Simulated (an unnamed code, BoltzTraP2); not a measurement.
# InP: band edges, effective masses and transport, part 3 of 3

How do electrons and holes move in InP? Find the band edges, their curvature and the transport coefficients against doping.

unnamed code; DFT LDA, scalar-relativistic, plane waves, PAW.

So far, gap on the ground-state mesh (eV): step 2 (a first look on a coarse mesh) 0.419; step 3 (relaxing cell and atoms, k-mesh 12×12×6, smearing width 0.02 eV) 0.641; step 8 (k-mesh 12×12×6, smearing width 0.01 eV, other band count) 0.641. Also hole density-of-states mass at 300 K (m_e): step 9 (Boltzmann transport at constant relaxation time) 1.1.

## 10. BoltzTraP2

BoltzTraP2 reads the same dense bands, as an independent check.

This step: DFT LDA, scalar-relativistic, plane waves, PAW; rigid bands, constant relaxation time (BoltzTraP2 26.3.1).

Launch:

```sh
$ btp2 -vv -n 2 interpolate -m 5 -e -0.1 -E 0.1 boltztrap.boltztrap
$ btp2 -vv -n 2 integrate interpolation.bt2 250:800:250
```

Numbers of over 12 decimals in the logs are rounded to 6 here.

The program printed:

```text
[... loader messages cut ...]
INFO    │ successfully loaded a VASP calculation
INFO    │ Fermi energy: 0.269848
INFO    │ Number of independent second-order linear response tensors: 2
INFO    │ Nvalence (before BANDANA) = 36.0
INFO    │ BANDANA output
INFO    │ 13 0.039877 0.219110 True
INFO    │ 14 0.107298 0.236068 True
INFO    │ 15 0.132145 0.253540 True
INFO    │ 16 0.158921 0.258060 True
INFO    │ 17 0.165716 0.258060 True
INFO    │ 18 0.281631 0.372469 True
INFO    │ 19 0.298465 0.415071 True
INFO    │ Nvalence (after BANDANA chops off low and high lying bands) = 10.0
INFO    │ there are 222 irreducible k points in the input
INFO    │ 1110 irreducible k points have been requested
INFO    │ 24 unique rotations
INFO    │ 26640 total k points in the sphere
INFO    │ 1352 irreducible k points have been generated
INFO    │ the interpolation took 0.249 s
INFO    │ about to save the results to <dir>
INFO    │ saving the results took 0.0737 s
INFO    │ successfully loaded a BT2 calculation
INFO    │ Fermi energy: 0.269848
INFO    │ sucessfully loaded interpolation.bt2
INFO    │ rebuilding the bands took 0.432 s
INFO    │ computing the DOS took 0.206 s
INFO    │ smoothing the DOS took 0.000773 s
INFO    │ Temperatures: [250. 500. 750.]
INFO    │ Fermi level from DFT: 0.269848
INFO    │ Refined Fermi level: 0.269949
INFO    │ Intrinsic chemical potential for each T: [0.26994852 0.26994852 0.27491393]
INFO    │ Chemical potentials: [0.06221662 0.0626123  0.06300798 0.06340366 0.06379934 0.06419502
INFO    │  ...
INFO    │ computing the FD moments took 0.333 s
INFO    │ trace output file: interpolation.trace
INFO    │ conductivity/seebeck output file: interpolation.condtens
INFO    │ Hall coefficient output file: interpolation.halltens
INFO    │ JSON output file: interpolation.btj
```

The job ended after 5.8 s (2 threads of AMD EPYC 7B13 (Zen 3), shared host; peak memory 1.3 GiB).

Resolved: 1.6 or more steps of the interpolation mesh to the thermal or Fermi wavevector, and some 400 points in the thermal shell; interpolated between the rows of .condtens and .halltens to the stated doping; y agrees with x. Transport, by row:

```tsv
T (K)	doping (cm^-3, + holes)	mu - E_VBM (eV)	S x (uV/K)	S z (uV/K)	sigma/tau x (1/(Ω m s))	sigma/tau z (1/(Ω m s))	kappa_e/tau x (W/(m K s))	kappa_e/tau z (W/(m K s))	R_H xyz, B along z (cm³/C)	resolved by the mesh
250	-1.00e21	1.545	-27.3	-38.3	9.44e19	1.14e20	5.85e14	6.05e14	-0.00606	no
250	-3.00e20	1.393	-22.1	-70.2	4.00e19	3.04e19	2.59e14	2.02e14	-0.0216	no
250	-1.00e20	1.218	-28.5	-15.3	2.01e19	1.41e19	8.01e13	5.50e13	-0.0533	no
250	-3.00e19	1.045	-62	-61.6	6.30e18	6.18e18	4.04e13	4.98e13	-0.204	no
250	-1.00e19	0.8741	-38.1	-70.8	2.98e18	2.01e18	1.73e13	2.68e13	-0.591	no
250	-1.00e18	0.6934	-89.7	-258.7	5.54e17	2.96e17	1.10e12	9.01e11	-4.39	no
250	1.00e18	0.0671	484.8	476.9	4.42e16	2.77e16	1.86e11	1.39e11	11.5	yes
250	1.00e19	0.0141	285.9	282.7	4.51e17	2.75e17	1.95e12	1.43e12	1.13	yes
250	3.00e19	-0.0166	192.9	198.6	1.37e18	8.16e17	6.36e12	4.38e12	0.366	yes
250	1.00e20	-0.0651	110.3	120.8	4.40e18	2.75e18	2.30e13	1.53e13	0.0976	no
250	3.00e20	-0.141	59.9	71.4	1.19e19	8.44e18	6.96e13	5.32e13	0.0284	no
250	1.00e21	-0.2891	33.3	31.7	3.61e19	3.25e19	2.18e14	2.02e14	0.0086	yes
500	-1.00e21	1.534	-61.8	-63.6	9.35e19	1.04e20	1.19e15	1.09e15	-0.00608	yes
500	-3.00e20	1.371	-66.7	-109.3	3.87e19	3.04e19	5.27e14	4.39e14	-0.0219	no
500	-1.00e20	1.206	-66.2	-48.6	1.67e19	1.20e19	2.10e14	1.82e14	-0.0632	no
500	-3.00e19	1.025	-68.7	-38.2	6.21e18	6.91e18	8.51e13	8.64e13	-0.211	no
500	-1.00e19	0.8626	-74.7	-66.7	2.79e18	3.19e18	3.04e13	4.47e13	-0.621	no
500	-1.00e18	0.6636	-190.6	-254.9	3.67e17	4.15e17	3.73e12	2.29e12	-6.17	no
500	1.00e18	0.1792	569	585.7	4.28e16	2.81e16	4.07e11	3.22e11	10.1	yes
500	1.00e19	0.0779	371.9	389.5	4.28e17	2.81e17	4.01e12	3.14e12	1	yes
500	3.00e19	0.0258	279.7	298.6	1.28e18	8.44e17	1.22e13	9.51e12	0.328	yes
500	1.00e20	-0.0415	185.5	206.5	4.15e18	2.85e18	4.21e13	3.27e13	0.0934	yes
500	3.00e20	-0.1278	116.8	137.8	1.16e19	8.91e18	1.30e14	1.03e14	0.0288	yes
500	1.00e21	-0.2832	67.5	72.3	3.60e19	3.28e19	4.16e14	3.79e14	0.00848	yes
750	-1.00e21	1.516	-93.3	-89.8	9.19e19	9.61e19	1.81e15	1.47e15	-0.00608	yes
750	-3.00e20	1.34	-103.4	-136.9	3.67e19	3.03e19	8.16e14	6.86e14	-0.0223	yes
750	-1.00e20	1.178	-104.6	-93.9	1.57e19	1.22e19	3.58e14	3.59e14	-0.0658	no
750	-3.00e19	0.9969	-104.4	-71.4	6.03e18	6.51e18	1.40e14	1.33e14	-0.218	no
750	-1.00e19	0.8395	-122.8	-101.5	2.56e18	3.15e18	4.90e13	5.52e13	-0.65	no
750	-1.00e18	0.6172	-261	-278	3.20e17	4.01e17	5.77e12	4.58e12	-6.44	no
750	1.00e18	0.3102	528.5	494	4.44e16	3.36e16	4.53e12	5.14e12	4.16	yes
750	1.00e19	0.1604	430.2	453	4.05e17	2.94e17	6.38e12	5.36e12	0.932	yes
750	3.00e19	0.0859	338.3	361.8	1.21e18	8.82e17	1.81e13	1.47e13	0.31	yes
750	1.00e20	-0.0037	241	264.1	3.96e18	2.98e18	6.05e13	4.91e13	0.0906	yes
750	3.00e20	-0.1057	162.8	182.9	1.14e19	9.22e18	1.83e14	1.50e14	0.0289	yes
750	1.00e21	-0.2725	96.6	105.2	3.58e19	3.28e19	5.94e14	5.39e14	0.00849	yes
```

## 11. A request that does not fit

In this try the input is made faulty on purpose, to show what that does.

An input tried on the way.

This step: DFT LDA, scalar-relativistic, plane waves, PAW (unnamed code).

File input.yaml:

```yaml
crystal:
  lattice:
    - [4.1110284962, -2.847e-07, 0.0]
    - [-2.0555140015, 3.5602552558, 0.0]
    - [0.0, 0.0, 6.7545190589]
  atoms:
    - { symbol: In, position: [0.6666666667, 0.3333333333, 0.5003283693] }
    - { symbol: In, position: [0.3333333333, 0.6666666667, 0.0003283693] }
    - { symbol: P, position: [0.6666666667, 0.3333333333, 0.8746726307] }
    - { symbol: P, position: [0.3333333333, 0.6666666667, 0.3746726307] }
kpoints:
  mp_grid: { grid: [12, 12, 6] }
hamiltonian:
  xc: lda
scf:
  occupations: { method: fixed }
output:
  forces: true
  stress: true
  eigenvalues: true
phonons:
  electrical_resistivity: { temperatures: [300] }
  qmesh: [2, 2, 2]
```

Launch:

```sh
$ dft run input.yaml --threads 2 --pin off --max-ram 5120MiB --backend cpu --events-out ev --progress --plain --runs-dir out
```

The program printed:

```text
Error: phonons.electrical_resistivity with scf.occupations: <method: fixed | width below 1e-15 eV> — under fixed occupations no state is partly filled, and the resistivity is of the states about the Fermi level of a metal; use a smeared scf.occupations method, or remove phonons.electrical_resistivity
```

Wall time 0.04 s (2 threads); peak memory 0.036 GiB.

The program refused the input before any cycle.

The program's message: “Error: phonons.electrical_resistivity with scf.occupations: <method: fixed | width below 1e-15 eV> — under fixed occupations no state is partly filled, and the resistivity is of the states about the F …”

The fault put into the input: a metal's resistivity asked of a crystal with a gap.

## 12. A request that does not fit

In this try the input is made faulty on purpose, to show what that does.

Edit input.yaml of step 11 so:

```diff
@@ -21,3 +21,4 @@
 phonons:
-  electrical_resistivity: { temperatures: [300] }
+  method: dfpt
   qmesh: [2, 2, 2]
+  carrier_mobility: {}
```

The program printed:

```text
Error: invalid value for `phonons.carrier_mobility`: set with method: dfpt — the carriers' mobility is built on the displaced supercells of the finite-displacement method alone, not yet on the responses; remove carrier_mobility or use method: fd, without the keys that are dfpt's alone (method's entry in the input reference names them)
```

The job ended after 0.04 s (2 threads; peak memory 0.036 GiB).

The input was rejected at the start.

The program's message: “Error: invalid value for `phonons.carrier_mobility`: set with method: dfpt — the carriers' mobility is built on the displaced supercells of the finite-displacement method alone, not yet on the respons …”

The fault put into the input: carrier mobility asked with linear response; it is built on displaced supercells, so the method must be fd.

## 13. What came out

* gap: 0.641 eV, direct
* valence-band maximum: Γ
* conduction-band minimum: Γ
* electron masses (mₑ): 0.0499, 0.0549, 0.0549
* hole masses along [100], from the top branch down (mₑ): 0.999, 0.0522
* hole masses along [001], from the top branch down (mₑ): 0.972, 0.972
* Seebeck coefficient at 300 K, p-type 1e19 cm⁻³ (x, y, z): 304, 304, 311 µV/K

**Reading.** InP has a direct gap of 0.64 eV at this level, from Γ to Γ, with conductivity masses of 0.053 mₑ (from the curvature) for electrons and 0.71 mₑ (thermal average) for holes. The conduction valley is nearly isotropic. It turns non-parabolic quickly (1.5 per eV), so the mass rises with filling. The valence top is 2-fold degenerate, so holes have several branches whose masses depend on direction. At 1e20 cm⁻³ and 300 K the power factor over τ is larger for holes, by a factor of 3.4; equal relaxation times are assumed, which favours heavy bands. At low doping and high temperature, carriers excited across this gap cut the Seebeck coefficient and raise the Lorenz number. Between 1e17 and 1e18 cm⁻³ the Seebeck coefficient of holes falls by 198 µV/K, the (k/e) ln 10 = 198 µV/K a decade of a non-degenerate gas. The Lorenz number goes from 1.83 there (1.86 for one parabolic band at constant τ) to 2.38 at 1e21 cm⁻³, near the degenerate limit of 2.44, in 1e-8 V²/K². Semilocal functionals usually give gaps that are too small, and light masses that are too light along with them. Spin–orbit coupling is left out, which can shift and split bands of the heavier elements.

[Launcher and loader lines and one remark on files are left out of these logs.]

[Logs are printed without paths, hosts, clocks, repeated set-up lines and the standing remarks that a program may print on its own settings, such as how far it seeks lower states.]

[Hosts, paths, dates, database ids (printed as entryN), source tags and the programs' standing remarks are cut or masked in the printed files.]
